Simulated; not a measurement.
# V_Zn (0) in a 72-atom cell of ZnO (P6_3mc)

One charge state (0) of a vacancy in ZnO (P6_3mc), run in a cell of 72 host atoms with 1 Zn taken out.

Program: an electronic-structure code. Level of theory: plane-wave PAW DFT, r2SCAN; relaxation and single points of a defect supercell. Results are calculated unless marked as measured.

## (1) Starting point

The cell holds 71 atoms: 35 Zn and 36 O. Cell: a = 9.559 Å, b = 9.559 Å, c = 10.268 Å, α = 90.0°, β = 90.0°, γ = 120.0°. It derives from ZnO (space group P6_3mc). Nearest the centre at fractional (0.444, 0.556, 0.500): O11 at 1.94 Å, O42 at 1.94 Å, O35 at 1.94 Å, O39 at 1.95 Å, Zn13 at 3.16 Å, Zn44 at 3.16 Å, Zn37 at 3.16 Å, Zn9 at 3.16 Å.

Structure file:

```xyz
71
Lattice="9.5591 0.0000 0.0000 -4.7796 8.2784 0.0000 0.0000 0.0000 10.2681" Properties=species:S:1:pos:R:3 pbc="T T T"
Zn    1.5932    0.9198    2.5692
Zn    0.0000    1.8397    0.0021
O     1.5932    0.9198    4.5174
O     0.0000    1.8397    1.9504
Zn    1.5932    0.9198    7.7032
Zn    0.0000    1.8397    5.1362
O     1.5932    0.9198    9.6514
O     0.0000    1.8397    7.0844
Zn    0.0000    3.6793    2.5692
Zn   -1.5932    4.5991    0.0021
O     0.0000    3.6793    4.5174
O    -1.5932    4.5991    1.9504
Zn    0.0000    3.6793    7.7032
Zn   -1.5932    4.5991    5.1362
O     0.0000    3.6793    9.6514
O    -1.5932    4.5991    7.0844
Zn   -1.5932    6.4388    2.5692
Zn   -3.1864    7.3586    0.0021
O    -1.5932    6.4388    4.5174
O    -3.1864    7.3586    1.9504
Zn   -1.5932    6.4388    7.7032
Zn   -3.1864    7.3586    5.1362
O    -1.5932    6.4388    9.6514
O    -3.1864    7.3586    7.0844
Zn    4.7796    0.9198    2.5692
Zn    3.1864    1.8397    0.0021
O     4.7796    0.9198    4.5174
O     3.1864    1.8397    1.9504
Zn    4.7796    0.9198    7.7032
Zn    3.1864    1.8397    5.1362
O     4.7796    0.9198    9.6514
O     3.1864    1.8397    7.0844
Zn    3.1864    3.6793    2.5692
Zn    1.5932    4.5991    0.0021
O     3.1864    3.6793    4.5174
O     1.5932    4.5991    1.9504
Zn    3.1864    3.6793    7.7032
O     3.1864    3.6793    9.6514
O     1.5932    4.5991    7.0844
Zn    1.5932    6.4388    2.5692
Zn    0.0000    7.3586    0.0021
O     1.5932    6.4388    4.5174
O     0.0000    7.3586    1.9504
Zn    1.5932    6.4388    7.7032
Zn    0.0000    7.3586    5.1362
O     1.5932    6.4388    9.6514
O     0.0000    7.3586    7.0844
Zn    7.9659    0.9198    2.5692
Zn    6.3727    1.8397    0.0021
O     7.9659    0.9198    4.5174
O     6.3727    1.8397    1.9504
Zn    7.9659    0.9198    7.7032
Zn    6.3727    1.8397    5.1362
O     7.9659    0.9198    9.6514
O     6.3727    1.8397    7.0844
Zn    6.3727    3.6793    2.5692
Zn    4.7796    4.5991    0.0021
O     6.3727    3.6793    4.5174
O     4.7796    4.5991    1.9504
Zn    6.3727    3.6793    7.7032
Zn    4.7796    4.5991    5.1362
O     6.3727    3.6793    9.6514
O     4.7796    4.5991    7.0844
Zn    4.7796    6.4388    2.5692
Zn    3.1864    7.3586    0.0021
O     4.7796    6.4388    4.5174
O     3.1864    7.3586    1.9504
Zn    4.7796    6.4388    7.7032
Zn    3.1864    7.3586    5.1362
O     4.7796    6.4388    9.6514
O     3.1864    7.3586    7.0844
```

The host's dielectric constants go in as inputs: (5.30, 5.30, 5.34) for the electrons alone, (10.07, 10.07, 10.93) with the ions, from a response run on this crystal (DFPT, PBEsol) at that run's own cell.

The relaxed host is scaled by −1.5 % along all axes; the dielectric constants are those of the unstrained host.

The cell's shortest repeat is 9.6 Å.

Spin is on, and the cell's moment is fixed at 2 μB.

## (2) Geometry, r2SCAN

Random displacements of about 0.05 Å break the site symmetry at the start, so that the relaxation can reach a distorted minimum if there is one. Forces are taken at one point at (¼, ¼, ¼). The moment is locked at 2 μB to get this spin state; other moments, where tried, are runs of their own.

The input, q0_M2.relax/input.yaml:

```yaml
crystal:
  lattice:
    - [3.18637206, 0.0, 0.0]
    - [-1.59318603, 2.75947915, 0.0]
    - [0.0, 0.0, 5.13402537]
  atoms:
    - { symbol: Zn, position: [0.66666667, 0.33333333, 0.50041752] }
    - { symbol: Zn, position: [0.33333333, 0.66666667, 0.00041752] }
    - { symbol: O, position: [0.66666667, 0.33333333, 0.87989248] }
    - { symbol: O, position: [0.33333333, 0.66666667, 0.37989248] }
  supercell: [3, 3, 2]
  defects: [{ vacancy: 37 }]
basis:
  ecutwfc: 500
  xc_grid: 2
hamiltonian:
  xc: r2scan
  pseudopotentials: { kind: paw, paw: { folder: soft_1 } }
kpoints:
  mp_grid: { grid: [1, 1, 1], shift: [0.25, 0.25, 0.25] }
magnetization:
  spin_polarized: true
  initial_magnetization: 2
  spin_locking: { lock_magnetization: hard }
scf:
  occupations: { method: fixed }
  max_iter: 100
output:
  forces: true
  charged_corrections: { epsilon: [5.3, 5.3, 5.34], static_epsilon: [10.07, 10.07, 10.93] }
relax:
  f_tol: 0.02
  max_steps: 80
  random_displacement: { amplitude: 0.05, seed: 8829 }
checkpoint:
  write: "../q0_M2.relax.run"
  compress: false
  write_wavefunctions: true
  write_every: 100000
```

The run is started by

```
$ dft run input.yaml --threads 8 --pin off --max-ram 15073MiB --backend cpu --events-out ev --progress --plain --runs-dir out
```

Numbers of over 12 decimals in the logs are rounded to 6 here.

Log:

```text
[... repeated set-up lines and file paths are left out, and long positions are rounded to six places ...]
Warning: This run holds its total moment fixed (magnetization.spin_locking.lock_magnetization: hard) and mixes its density by anderson or broyden (scf.mixing.algorithm, typed or taken by auto). [...]
Engine: dft, aarch64-unknown-linux-gnu
Pseudopotentials: kind: paw
Pseudopotential: Zn, paw, valence charge 12, recommended cutoff 500 eV (meta_gga), soft_1/Zn.paw
Pseudopotential: O, paw, valence charge 6, recommended cutoff 500 eV (meta_gga), soft_1/O.paw
Functional definition: r2SCAN
  parameter k0 = 0.174
  parameter k1 = 0.065
  parameter a1 = 4.9479
  exchange = r2scan_x(k0 = k0, k1 = k1, a1 = a1)
  correlation = r2scan_c
Crystal: 71 atoms, lattice volume = 812.558 Å³
Basis set: ecut = 500 eV, 20719 PW (Γ), exchange–correlation on 144×144×150 points (8 copies of the dense FFT grid, shifted against one another)
Bands: 390, of which v1, the nominal top of the filled ones, is band 318 counted from 1 (317 counted from 0)
Symmetry: 1 space group operations
k-points: 1
Non-local potential: Zn, projectors of the file, l = 0: 2, l = 1: 2, l = 2: 3, l = 3: 1
Non-local potential: O, projectors of the file, l = 0: 2, l = 1: 2, l = 2: 1
PAW form: soft (Blöchl's): semilocal exchange-correlation on the pseudo side does not see the compensation charge
PAW frozen core: Zn, regenerated for the run's functional (the file was generated under x = pbe(κ = 0.804, μ = 0.219515), c = pbe(β = 0.066725))
PAW frozen core: O, regenerated for the run's functional (the file was generated under x = pbe(κ = 0.804, μ = 0.219515), c = pbe(β = 0.066725))
PAW one-centre angular grid: Zn, 590 points (default); XC on 160 Gauss nodes
PAW one-centre angular grid: O, 302 points (default); XC on 160 Gauss nodes
Initial density: superposition of atomic densities (chi_scale 0.1, normalization cell, long waves kept (reshape's long-wave potential 0.39 eV rms))
Starting moments: Σ|m| = 2 μB on 71 of 71 sites
Initial wavefunctions: pseudopotential atomic-orbital guess
Functional: x = r2scan, c = r2scan; τ floored in thin density (d = 2e-4 eV/Å³)
SCF iter   1: F=—  HF=-136901.648568 eV  |F-HF|=—  |Δ(HF+E_count)|=         —  Δρ=6.81e-2 (↑6.11e-2 ↓6.81e-2)  dr2=7.30e1  dr2_τ=5.02e-1  dr2_m=8.38e-1  M=2.000 μB ∫|m|=2.159 μB  β_m=1.20  ethr=3.10e-3  ⟨swp⟩=5.0  Hψ=3494  notcnv=0  defer=137
preconditioner: auto → Resta (q_TF=auto, 2.619 Å⁻¹)  ε∞=5.8  [insulator: Δε(μ)=0.202 eV  Ē_g=15.057 eV  n_scr=236 (ndim 8)  ℏωp=32.9 eV  f_vac=0.006  ε∞_Penn≈5.8]
spin=Collinear: Resta preconditioning applied to the charge; magnetization (m = ρ↑ − ρ↓) channel mixes plain (no charge-response kernel on spin).
SCF iter   2: F=—  HF=-136886.363388 eV  |F-HF|=—  |Δ(HF+E_count)|=    1.53e1  Δρ=3.42e-2 (↑3.42e-2 ↓3.30e-2)  dr2=2.30e1  dr2_τ=9.25e-2  dr2_m=1.23e-2  M=2.000 μB ∫|m|=2.342 μB  β_m=1.20  ethr=3.10e-3  ⟨swp⟩=2.0  Hψ=1433  notcnv=0  defer=138  κ⁻¹=1.0e0(r=1)
SCF iter   3: F=—  HF=-136884.080553 eV  |F-HF|=—  |Δ(HF+E_count)|=    2.28e0  Δρ=1.45e-2 (↑9.79e-3 ↓1.45e-2)  dr2=4.02e0  dr2_τ=4.66e-2  dr2_m=2.13e-1  M=2.000 μB ∫|m|=2.413 μB  β_m=1.20  ethr=3.10e-3  ⟨swp⟩=2.0  Hψ=1213  notcnv=0  defer=138  κ⁻¹=5.3e-2(r=2)
SCF iter   4: F=—  HF=-136883.795963 eV  |F-HF|=—  |Δ(HF+E_count)|=   2.85e-1  Δρ=1.04e-2 (↑7.73e-3 ↓1.04e-2)  dr2=2.63e0  dr2_τ=1.91e-2  dr2_m=5.86e-2  M=2.000 μB ∫|m|=2.392 μB  β_m=1.20  ethr=6.32e-4  ⟨swp⟩=2.0  Hψ=1338  notcnv=0  defer=140  κ⁻¹=2.0e-2(r=3)
SCF iter   5: F=—  HF=-136883.734818 eV  |F-HF|=—  |Δ(HF+E_count)|=   6.11e-2  Δρ=9.17e-3 (↑5.45e-3 ↓9.17e-3)  dr2=1.05e0  dr2_τ=2.67e-2  dr2_m=1.60e-1  M=2.000 μB ∫|m|=2.408 μB  β_m=1.20  ethr=4.13e-4  ⟨swp⟩=2.0  Hψ=1224  notcnv=0  defer=140  κ⁻¹=1.4e-2(r=4)
SCF iter   6: F=—  HF=-136883.939302 eV  |F-HF|=—  |Δ(HF+E_count)|=   2.04e-1  Δρ=8.69e-3 (↑3.63e-3 ↓8.69e-3)  dr2=9.64e-1  dr2_τ=1.64e-2  dr2_m=1.11e-1  M=2.000 μB ∫|m|=2.409 μB  β_m=1.20  ethr=1.66e-4  ⟨swp⟩=2.0  Hψ=1329  notcnv=0  defer=140  κ⁻¹=4.8e-3(r=5)
SCF iter   7: F=—  HF=-136884.027311 eV  |F-HF|=—  |Δ(HF+E_count)|=   8.80e-2  Δρ=4.56e-3 (↑3.07e-3 ↓4.56e-3)  dr2=2.74e-1  dr2_τ=4.13e-3  dr2_m=2.28e-2  M=2.000 μB ∫|m|=2.405 μB  β_m=1.20  ethr=1.51e-4  ⟨swp⟩=2.0  Hψ=1226  notcnv=0  defer=140  κ⁻¹=2.1e-3(r=6)
SCF iter   8: F=—  HF=-136884.112474 eV  |F-HF|=—  |Δ(HF+E_count)|=   8.52e-2  Δρ=4.94e-3 (↑2.02e-3 ↓4.94e-3)  dr2=2.85e-1  dr2_τ=4.81e-3  dr2_m=3.64e-2  M=2.000 μB ∫|m|=2.409 μB  β_m=1.20  ethr=4.31e-5  ⟨swp⟩=2.0  Hψ=1236  notcnv=0  defer=140  κ⁻¹=6.2e-4(r=7)
SCF iter   9: F=—  HF=-136884.126239 eV  |F-HF|=—  |Δ(HF+E_count)|=   1.38e-2  Δρ=2.44e-3 (↑1.45e-3 ↓2.44e-3)  dr2=7.30e-2  dr2_τ=1.28e-3  dr2_m=7.35e-3  M=2.000 μB ∫|m|=2.409 μB  β_m=1.20  ethr=4.31e-5  ⟨swp⟩=2.0  Hψ=1328  notcnv=0  defer=140  κ⁻¹=4.0e-4(r=8)
SCF iter  10: F=—  HF=-136884.128034 eV  |F-HF|=—  |Δ(HF+E_count)|=   1.80e-3  Δρ=1.43e-3 (↑8.41e-4 ↓1.43e-3)  dr2=2.82e-2  dr2_τ=4.12e-4  dr2_m=2.34e-3  M=2.000 μB ∫|m|=2.414 μB  β_m=1.20  ethr=1.15e-5  ⟨swp⟩=2.0  Hψ=1223  notcnv=0  defer=140  κ⁻¹=4.4e-4(r=8)
SCF iter  11: F=—  HF=-136884.120315 eV  |F-HF|=—  |Δ(HF+E_count)|=   7.72e-3  Δρ=4.91e-4 (↑2.83e-4 ↓4.91e-4)  dr2=3.02e-3  dr2_τ=6.29e-5  dr2_m=3.75e-4  M=2.000 μB ∫|m|=2.415 μB  β_m=1.20  ethr=4.44e-6  ⟨swp⟩=2.0  Hψ=1226  notcnv=0  defer=140  κ⁻¹=3.5e-4(r=8)
SCF iter  12: F=—  HF=-136884.121462 eV  |F-HF|=—  |Δ(HF+E_count)|=   1.15e-3  Δρ=2.74e-4 (↑2.23e-4 ↓2.74e-4)  dr2=1.01e-3  dr2_τ=1.33e-5  dr2_m=4.63e-5  M=2.000 μB ∫|m|=2.414 μB  β_m=1.20  ethr=4.74e-7  ⟨swp⟩=2.0  Hψ=1290  notcnv=0  defer=130  κ⁻¹=7.3e-5(r=8)
SCF iter  13: F=—  HF=-136884.122836 eV  |F-HF|=—  |Δ(HF+E_count)|=   1.37e-3  Δρ=2.27e-4 (↑1.82e-4 ↓2.27e-4)  dr2=5.60e-4  dr2_τ=8.84e-6  dr2_m=3.82e-5  M=2.000 μB ∫|m|=2.414 μB  β_m=1.20  ethr=1.59e-7  ⟨swp⟩=2.0  Hψ=1225  notcnv=0  defer=133  κ⁻¹=2.0e-4(r=8)
SCF iter  14: F=—  HF=-136884.123944 eV  |F-HF|=—  |Δ(HF+E_count)|=   1.11e-3  Δρ=1.60e-4 (↑1.33e-4 ↓1.60e-4)  dr2=2.95e-4  dr2_τ=3.47e-6  dr2_m=1.15e-5  M=2.000 μB ∫|m|=2.414 μB  β_m=1.20  ethr=8.80e-8  ⟨swp⟩=2.0  Hψ=1224  notcnv=0  defer=140  κ⁻¹=2.0e-5(r=8)
SCF iter  15: F=—  HF=-136884.124419 eV  |F-HF|=—  |Δ(HF+E_count)|=   4.75e-4  Δρ=8.81e-5 (↑6.78e-5 ↓8.81e-5)  dr2=1.08e-4  dr2_τ=1.75e-6  dr2_m=7.06e-6  M=2.000 μB ∫|m|=2.414 μB  β_m=1.20  ethr=4.63e-8  ⟨swp⟩=2.0  Hψ=1224  notcnv=0  defer=140  κ⁻¹=1.5e-5(r=8)
[...]
SCF iter   5: F=—  HF=-136885.559470 eV  |F-HF|=—  |Δ(HF+E_count)|=   6.26e-6  Δρ=1.00e-4 (↑5.48e-5 ↓1.00e-4)  dr2=1.31e-4  dr2_τ=2.05e-6  dr2_m=1.24e-5  M=2.000 μB ∫|m|=2.414 μB  β_m=1.20  ethr=2.80e-8  ⟨swp⟩=3.0  Hψ=1249  notcnv=0  defer=130  κ⁻¹=3.3e-3(r=4)
SCF iter   6: F=—  HF=-136885.559457 eV  |F-HF|=—  |Δ(HF+E_count)|=   1.33e-5  Δρ=4.31e-5 (↑2.40e-5 ↓4.31e-5)  dr2=2.12e-5  dr2_τ=5.30e-7  dr2_m=3.26e-6  M=2.000 μB ∫|m|=2.414 μB  β_m=1.20  ethr=2.06e-8  ⟨swp⟩=2.0  Hψ=1249  notcnv=0  defer=130  κ⁻¹=1.4e-3(r=5)
SCF iter   7: F=—  HF=-136885.559787 eV  |F-HF|=—  |Δ(HF+E_count)|=   3.30e-4  Δρ=2.05e-5 (↑1.13e-5 ↓2.05e-5)  dr2=7.00e-6  dr2_τ=1.23e-7  dr2_m=6.46e-7  M=2.000 μB ∫|m|=2.414 μB  β_m=1.20  ethr=3.33e-9  ⟨swp⟩=2.0  Hψ=1217  notcnv=0  defer=130  κ⁻¹=5.4e-4(r=6)
SCF iter   8: F=—  HF=-136885.559787 eV  |F-HF|=—  |Δ(HF+E_count)|=   5.92e-7  Δρ=8.52e-6 (↑7.48e-6 ↓8.52e-6)  dr2=2.44e-6  dr2_τ=1.74e-8  dr2_m=3.12e-8  M=2.000 μB ∫|m|=2.414 μB  β_m=1.20  ethr=1.10e-9  ⟨swp⟩=2.0  Hψ=1224  notcnv=0  defer=130  κ⁻¹=1.8e-4(r=7)
SCF iter   9: F=—  HF=-136885.559788 eV  |F-HF|=—  |Δ(HF+E_count)|=   4.79e-7  Δρ=8.39e-6 (↑4.63e-6 ↓8.39e-6)  dr2=1.50e-6  dr2_τ=1.69e-8  dr2_m=9.05e-8  M=2.000 μB ∫|m|=2.414 μB  β_m=1.20  ethr=3.84e-10  ⟨swp⟩=2.0  Hψ=938  notcnv=0  defer=130  κ⁻¹=6.9e-5(r=8)
SCF iter  10: F=—  HF=-136885.559788 eV  |F-HF|=—  |Δ(HF+E_count)|=   5.23e-8  Δρ=3.02e-6 (↑2.33e-6 ↓3.02e-6)  dr2=3.03e-7  dr2_τ=2.85e-9  dr2_m=9.88e-9  M=2.000 μB ∫|m|=2.414 μB  β_m=1.20  ethr=2.35e-10  ⟨swp⟩=2.0  Hψ=1219  notcnv=0  defer=130  κ⁻¹=1.9e-4(r=8)
SCF iter  11: F=—  HF=-136885.559788 eV  |F-HF|=—  |Δ(HF+E_count)|=   1.91e-8  Δρ=2.62e-6 (↑1.29e-6 ↓2.62e-6)  dr2=7.94e-8  dr2_τ=1.89e-9  dr2_m=1.14e-8  M=2.000 μB ∫|m|=2.414 μB  β_m=1.20  ethr=1.57e-11  ⟨swp⟩=2.0  Hψ=2287  notcnv=0  κ⁻¹=1.5e-4(r=8)
SCF iter  12: F=—  HF=-136885.559788 eV  |F-HF|=—  |Δ(HF+E_count)|=   5.88e-9  Δρ=1.81e-6 (↑1.13e-6 ↓1.81e-6)  dr2=4.33e-8  dr2_τ=5.57e-10  dr2_m=2.85e-9  M=2.000 μB ∫|m|=2.414 μB  β_m=1.20  ethr=1.25e-11  ⟨swp⟩=3.0  Hψ=1989  notcnv=0  κ⁻¹=2.9e-5(r=8)
SCF iter  13: F=-136885.559788 eV  HF=-136885.559788 eV  |F-HF|=1.05e-8  |Δ(HF+E_count)|=   1.72e-8  Δρ=1.15e-6 (↑8.06e-7 ↓1.15e-6)  dr2=1.65e-8  dr2_τ=2.67e-10  dr2_m=1.08e-9  M=2.000 μB ∫|m|=2.414 μB  ethr=6.81e-12  ⟨swp⟩=3.0  Hψ=1720  notcnv=0
SCF 6 converged in 13 iterations: F = -136885.559788 eV  dr2 = 1.65e-8
relax step   6: F+E_penalty+E_count = -136885.55978782 eV  Δ(F+E_penalty+E_count) = -6.670e-4 eV  max|allowed force component| = 1.540e-2 eV/Å  Δτ_max = 0.0070 Å  (13 SCF iters, accepted)
NSCF: frozen V_eff on 1 k-points
the band table was solved once a step of the walk had ended and its energy, with any forces and stress, was formed, with the checks that follow a solve (3079 applications of the Hamiltonian). They found nothing against the state; [...]
iter 1 solved again at ethr=2.57e-12 eV; its pass at ethr=3.10e-3 eV (dr2=1.63e-8 eV) is discarded
SCF iter   1: F=—  HF=-136885.559788 eV  |F-HF|=—  |Δ(HF+E_count)|=         —  Δρ=1.15e-6 (↑8.06e-7 ↓1.15e-6)  dr2=1.65e-8  dr2_τ=2.68e-10  dr2_m=1.07e-9  M=2.000 μB ∫|m|=2.414 μB  β_m=1.20  ethr=2.57e-12  ⟨swp⟩=3.0  Hψ=2937  notcnv=0
SCF iter   2: F=-136885.559788 eV  HF=-136885.559788 eV  |F-HF|=6.26e-9  |Δ(HF+E_count)|=   7.60e-9  Δρ=6.97e-7 (↑6.56e-7 ↓6.97e-7)  dr2=9.42e-9  dr2_τ=7.97e-11  dr2_m=3.29e-11  M=2.000 μB ∫|m|=2.414 μB  ethr=2.57e-12  ⟨swp⟩=2.0  Hψ=1424  notcnv=0
SCF 7 converged in 2 iterations: F = -136885.559788 eV  dr2 = 9.42e-9
NSCF: frozen V_eff on 1 k-points
the band table was solved once a step of the walk had ended and its energy, with any forces and stress, was formed, with the checks that follow a solve (2221 applications of the Hamiltonian). They found nothing against the state; [...]
SCF converged after 2 iterations
Stability not checked: this state was not tested for a lower state beside it, because the mixer in use, unlike msr1, does not test its closes by its own steps (another_mixer; see scf.mixing.algorithm and scf.lower_state_search)
Magnetization: 2.0000 μB (319.0000 up, 317.0000 down)
Absolute magnetization: 2.4241 μB (∫|ρ↑−ρ↓|, with the PAW one-centre terms)
Spin contamination: 0.0092 ħ² per cell (⟨S²⟩ above its minimum at these occupations)
Per-site moments (μB) at R_I (Å): [(0.00405812, 0.801096), (0.00422866, 0.800684), (0.018414, 0.798495), [... 68 left out ...]
Free energy (F): -136885.559788 eV
Harris-Foulkes:  -136885.559788 eV  (|F-HF|=6.26e-9)
Internal energy: -136885.559788 eV  (E = F + TS)
E sigma→0 (E₀):  -136885.559788 eV
Fermi energy:    7.038143 (↑ 7.026160, ↓ 7.038143) eV
--- Per-component energies (eV) ---
  E_band       = 956.225950
  E_kinetic    = 11234.210660
  E_local      = -78304.769956  (includes V_loc(G=0)·N_el)
  E_nonlocal   = 30975.936247
  E_hartree    = 29598.667311
  E_xc         = -4989.461706
  E_vxc        = -5455.470911  (∫ρ·V_xc dr)
  E_paw        = -73080.836884  (= ΣΔE_a)
  E_vpaw       = -17012.984414  (= ΣTr[D̂ρ^β])
  E_aug_tail   = 0.012036  (compensation charges beyond the density's cutoff)
  E_vtau       = 321.956910  (kinetic-family band-sum trace: ∫τ·v_τ [+ j·A + Jᵃ·Aᵃ] dr)
  E_ewald      = -52311.776024
  E_core_change = -7.541471  (= ΣΔE_core)
  E_smearing   = -0.000000  (= −TS)
  E_closure    = -0.000000  (closes the sum)
  Σ components = -136885.559788   (vs F -136885.559788, Δ=0.00e0)
--- Forces (eV/Å), atoms counted from 1 ---
  atom   1  Zn    -0.00367697     0.00217602    -0.00868703
  atom   2  Zn    -0.00721232    -0.00519056    -0.00867403
  [... 6 atoms left out ...]
  atom   9  Zn    -0.00446867    -0.00571289    -0.00232520
  [... 1 atom left out ...]
  atom  11  O      0.00700967     0.00808203    -0.00576892
  [... 1 atom left out ...]
  atom  13  Zn    -0.00916311    -0.00311654    -0.00149498
  [... 19 atoms left out ...]
  atom  33  Zn     0.00347692    -0.00287795    -0.00102974
  [... 1 atom left out ...]
  atom  35  O     -0.01028893     0.00123161    -0.00451621
  [... 1 atom left out ...]
  atom  37  Zn     0.00654688     0.00435046     0.00501774
  [... 1 atom left out ...]
  atom  39  O      0.00075561    -0.00184458    -0.00362697
  atom  40  Zn    -0.00269923     0.00796979    -0.00189387
  [... 1 atom left out ...]
  atom  42  O     -0.00002396    -0.00664616    -0.00261739
  [... 1 atom left out ...]
  atom  44  Zn     0.00426423     0.00580366     0.00470096
  [... 27 atoms left out ...]
  max |Σ_I F_I| component: 5.22e-3 eV/Å
--- Band table (eV) ---
  k-point 0 ↑: bands = ["-12.1144", "-11.9966", "-11.9747", "-11.9088", [... 382 left out ...] "18.2503", "18.3699", "18.3939", "18.5359"]
  k-point 0 ↓: bands = ["-12.0629", "-11.9461", "-11.9098", "-11.8580", [... 382 left out ...] "18.2745", "18.3727", "18.3975", "18.5479"]
--- Relaxed structure (6 steps of the walk, 5 accepted, 0 SCFs on fresh bases) ---
  F+E_penalty+E_count = -136885.55978782 eV   max|allowed force component| = 1.540e-2 eV/Å
  atoms:
    - { symbol: Zn, position: [0.222981, 0.112326, 0.250091] }
    - { symbol: Zn, position: [0.111865, 0.224725, -7.398717264803321e-5] }
    [... 6 atoms left out ...]
    - { symbol: Zn, position: [0.226969, 0.446966, 0.255852] }
    [... 1 atom left out ...]
    - { symbol: O, position: [0.210543, 0.439102, 0.438846] }
    [... 1 atom left out ...]
    - { symbol: Zn, position: [0.226655, 0.446719, 0.742229] }
    [... 19 atoms left out ...]
    - { symbol: Zn, position: [0.553366, 0.446758, 0.255009] }
    [... 1 atom left out ...]
    - { symbol: O, position: [0.561826, 0.438864, 0.438453] }
    [... 1 atom left out ...]
    - { symbol: Zn, position: [0.555727, 0.446764, 0.743396] }
    [... 1 atom left out ...]
    - { symbol: O, position: [0.446402, 0.556722, 0.694384] }
    - { symbol: Zn, position: [0.552484, 0.770871, 0.255668] }
    [... 1 atom left out ...]
    - { symbol: O, position: [0.559705, 0.786664, 0.439026] }
    [... 1 atom left out ...]
    - { symbol: Zn, position: [0.555233, 0.775428, 0.745078] }
    [... 27 atoms left out ...]
```

Run time: 4.6 min. Hardware: 8 threads of Arm Neoverse V2, shared host; peak memory 4.9 GiB.

Relaxation path:

```csv
step,energy less that of the first step (eV),largest force component (eV/Å)
1,0.0000,1.2341
2,-0.8378,0.7906
3,-1.4315,0.0621
4,-1.4292,0.0648
5,-1.4346,0.0298
6,-1.4353,0.0154
```

Relaxation step 4 was tried and not accepted.

The atoms that moved most (Å, from the sites as typed, ahead of the random displacement, the mean shift of all atoms taken out):

```csv
atom,dx,dy,dz,length
O11,-0.089,-0.047,-0.016,0.102
O35,0.084,-0.049,-0.020,0.099
Zn13,0.028,0.016,-0.086,0.092
Zn40,0.001,-0.060,0.052,0.079
Zn37,-0.013,0.016,-0.074,0.077
O42,-0.006,0.071,-0.014,0.072
O36,0.000,-0.015,-0.064,0.066
Zn9,0.030,0.018,0.053,0.064
```

The largest force component ends at 0.0154 eV/Å, within the tolerance of 0.02 eV/Å. The energy fell by 1.44 eV, counted from the randomly displaced start.

Neighbours of the ideal centre at the end:

```csv
atom,distance (Å)
O39,1.994
O42,2.014
O11,2.036
O35,2.039
Zn13,3.070
Zn40,3.079
Zn9,3.088
Zn37,3.091
Zn33,3.096
Zn44,3.104
Zn14,3.146
Zn45,3.147
Zn69,3.149
Zn6,3.150
```

(Continued in part 2 of 2.)

[Logs are printed without paths, hosts, clocks, repeated set-up lines and the standing remarks that a program may print on its own settings, such as how far it seeks lower states.]

[Hosts, paths, dates, database ids (printed as entryN), source tags and the programs' standing remarks are cut or masked in the printed files.]

[A defect's name tells the site on which it was built; relaxed atoms can leave that site.]

[For some hosts the program warned that the k-mesh of the response run may be too coarse for force constants and the static dielectric constant; such warnings are not shown here.]
